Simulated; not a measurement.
# ZrO2 (P2_1/c):V_O (site 2), thermodynamic levels from a 96-atom cell, part 2 of 2

Wanted: the transition levels of a vacancy in ZrO2 (P2_1/c), from a cell of 96 host atoms with 1 O taken out.

Place-levels on r2SCAN runs: charge-transition levels and formation energies with image-charge correction and potential alignment at the atomic sites; PAW set soft_1.

So far. Step 3 (place-levels, r2SCAN): Under r2SCAN the gap is 4.16 eV, (+2/+1) 2.54, (+1/0) 2.92, (0/−1) 4.14 eV.

## (4) The same at the relaxations' own k-points

The relaxations' own energies give the levels at their sampling, for comparison.

levels.relax_mesh.yaml reads:

```yaml
host:
  run: host.relax.run
states: [qm1_M1.relax.run, q0.relax.run, qp1_M1.relax.run, qp2.relax.run]
chemical_potentials:
  O:
    energy: -565.989614
    dataset: <sha256 of the dataset>
```

On the command line:

```
$ dft place-levels levels.relax_mesh.yaml -- --threads 8 --pin off --max-ram 15073MiB
```

Numbers of over 12 decimals in the logs are rounded to 6 here.

Output:

```text
(+2/+1) 2.537 eV above the valence edge, 1.621 eV under the conduction edge
(+1/0) 2.923 eV above the valence edge, 1.236 eV under the conduction edge
(0/-1) 4.132 eV above the valence edge, 0.027 eV under the conduction edge
formation energy of charge +2: +1.027 eV with the Fermi level at the valence edge
formation energy of charge +1: +3.564 eV with the Fermi level at the valence edge
formation energy of charge 0: +6.487 eV with the Fermi level at the valence edge
formation energy of charge -1: +10.619 eV with the Fermi level at the valence edge
  edges by r2scan, gap 4.159 eV; the host is sampled to repeats of 14.68 Å
[... the lines on each state left out ...]
```

The job ended after 0.15 s (8 threads of Arm Neoverse V2, shared host).

Levels between neighbouring charges, in eV above the valence top:

|  | gap (eV) | (+2/+1) | (+1/0) | (0/−1) |
| --- | --- | --- | --- | --- |
| one point at (¼, ¼, ¼) | 4.16 | 2.54 | 2.92 | 4.13 |
| a 2×2×2 shifted mesh | 4.16 | 2.54 | 2.92 | 4.14 |

Going from one point at (¼, ¼, ¼) to a 2×2×2 shifted mesh moves the levels that carry no band-filling term by up to 0.00 eV and formation energies against the elements by up to 0.00 eV.

## (5) Levels against the band edges, PBEsol

PBEsol on the same structure is run to see how far the result rests on the functional, though not on the errors that semilocal functionals share; the sampling changes too, to one point at (¼, ¼, ¼), so differences hold both changes.

qm1_M1.pbesol/input.yaml reads:

```yaml
crystal:
  checkpoint: "../qm1_M1.relax.run"
  host: checkpoint
total_charge: -1
basis:
  ecutwfc: 420
  xc_grid: 2
hamiltonian:
  xc: pbesol
  pseudopotentials: { kind: paw, paw: { folder: soft_1 }, xc_functional: pbe }
kpoints:
  mp_grid: { grid: [1, 1, 1], shift: [0.25, 0.25, 0.25] }
magnetization:
  spin_polarized: true
  initial_magnetization: 1
  spin_locking: { lock_magnetization: hard }
scf:
  occupations: { method: fermi_dirac, width: 0.01 }
  max_iter: 100
output:
  forces: true
  eigenvalues: true
  charged_corrections:
    epsilon: [[5.41, 0.0, 0.17], [0.0, 5.46, 0.0], [0.17, 0.0, 5.06]]
    static_epsilon: [[24.57, 0.0, 1.56], [0.0, 22.75, 0.0], [1.56, 0.0, 17.9]]
    defect_position: [0.724802, 0.371314, 0.488953]
  eigenstates: { localisation: true }
  populations: true
  efg: {}
checkpoint:
  write: "../qm1_M1.pbesol.run"
  compress: false
  write_wavefunctions: false
  write_every: 100000
```

Wall time 61 s (8 threads); peak memory 5 GiB; 7.8 min of CPU time.

levels.pbesol.yaml reads:

```yaml
host:
  run: host.pbesol.run
states: [qm1_M1.pbesol.run, q0.pbesol.run, qp1_M1.pbesol.run, qp2.pbesol.run]
geometry_from:
  qm1_M1.pbesol.run: qm1_M1.relax.run
  q0.pbesol.run: q0.relax.run
  qp1_M1.pbesol.run: qp1_M1.relax.run
  qp2.pbesol.run: qp2.relax.run
  host.pbesol.run: host.relax.run
chemical_potentials:
  O:
    energy: -558.291301
    dataset: <sha256 of the dataset>
```

On the command line:

```
$ dft place-levels levels.pbesol.yaml -- --threads 8 --pin off --max-ram 15073MiB
```

Output:

```text
(+2/+1) 2.302 eV above the valence edge, 1.293 eV under the conduction edge
(+1/0) 2.567 eV above the valence edge, 1.029 eV under the conduction edge
(0/-1) 3.709 eV above the valence edge, in the conduction band
formation energy of charge +2: +1.296 eV with the Fermi level at the valence edge
formation energy of charge +1: +3.599 eV with the Fermi level at the valence edge
formation energy of charge 0: +6.165 eV with the Fermi level at the valence edge
formation energy of charge -1: +9.874 eV with the Fermi level at the valence edge
  edges by pbesol, gap 3.595 eV; the host is sampled to repeats of 14.68 Å
[... the lines on each state left out ...]
```

Elapsed: 0.24 s, on 8 threads.

Under PBEsol the gap is 3.60 eV, (+2/+1) 2.30, (+1/0) 2.57, (0/−1) 3.71 (outside the gap) eV.

## (6) Cost and result

Levels between neighbouring charges, in eV above each run's own valence top:

```
                                        gap (eV)  (+2/+1)  (+1/0)  (0/−1)  CPU time a state at this stage (restarts are quicker than cold starts)
            r2SCAN, 2×2×2 shifted mesh      4.16     2.54    2.92    4.14                                                                  27 min
PBEsol on r2SCAN structures, (¼, ¼, ¼)      3.60     2.30    2.57    3.71                                                                 5.7 min
```

## (7) What came out

```
gap of the host                                                          : 4.16 eV (r2SCAN)
level (plus 2/plus 1)                                                    : 2.54 eV above the valence top
level (plus 1/0)                                                         : 2.92 eV above the valence top
level (0/minus 1)                                                        : 4.14 eV above the valence top
lowest of the charges placed, just above the valence top (0.02 eV)       : +2
lowest of the charges placed, just below the conduction bottom (0.02 eV) : −1
lowest formation energy at mid-gap of the charges run, O-rich            : 5.19 eV
lowest formation energy at mid-gap of the charges run, Zr-rich           : -0.43 eV
```

In words: Of the charges placed (−1, 0, +1 and +2), the lowest changes at 2.54 eV (+2/+1), 2.92 eV (+1/0) and 4.14 eV (0/−1) above the valence top, in a gap of 4.16 eV. (0/−1) lies nearer to a band edge than the share of the finite-size correction in it (0.15 eV), and that correction holds for a localised charge alone. (0/−1) lies 0.02 eV from a band edge, less than the doubt on such levels. Charges above +2 and below −1 were not placed, so these runs say nothing of levels that involve them. States placed: +2 at 0 μB; +1 at 1 μB; 0 at 0 μB; −1 at 1 μB. Other spin states or structures, where not listed, weren't placed. Going from one point at (¼, ¼, ¼) to a 2×2×2 shifted mesh moves the levels that carry no band-filling term by up to 0.00 eV and formation energies against the elements by up to 0.00 eV. The program doubts the alignment of potentials for at least one state, a sign that the cell is small. What this leaves open: r2SCAN makes the gap too small and tends to spread out bound carriers; where a gas molecule sets a chemical potential or the host's formation energy, its binding is uncorrected.

[Logs are printed without paths, hosts, clocks, repeated set-up lines and the standing remarks that a program may print on its own settings, such as how far it seeks lower states.]

[Hosts, paths, dates, database ids (printed as entryN), source tags and the programs' standing remarks are cut or masked in the printed files.]

[Where a table of states has a column of steps, it counts the stored structures, which are thinned; the runs took as many ionic steps or more.]

[A defect's name tells the site on which it was built; relaxed atoms can leave that site.]

[For some hosts the program warned that the k-mesh of the response run may be too coarse for force constants and the static dielectric constant; such warnings are not shown here.]
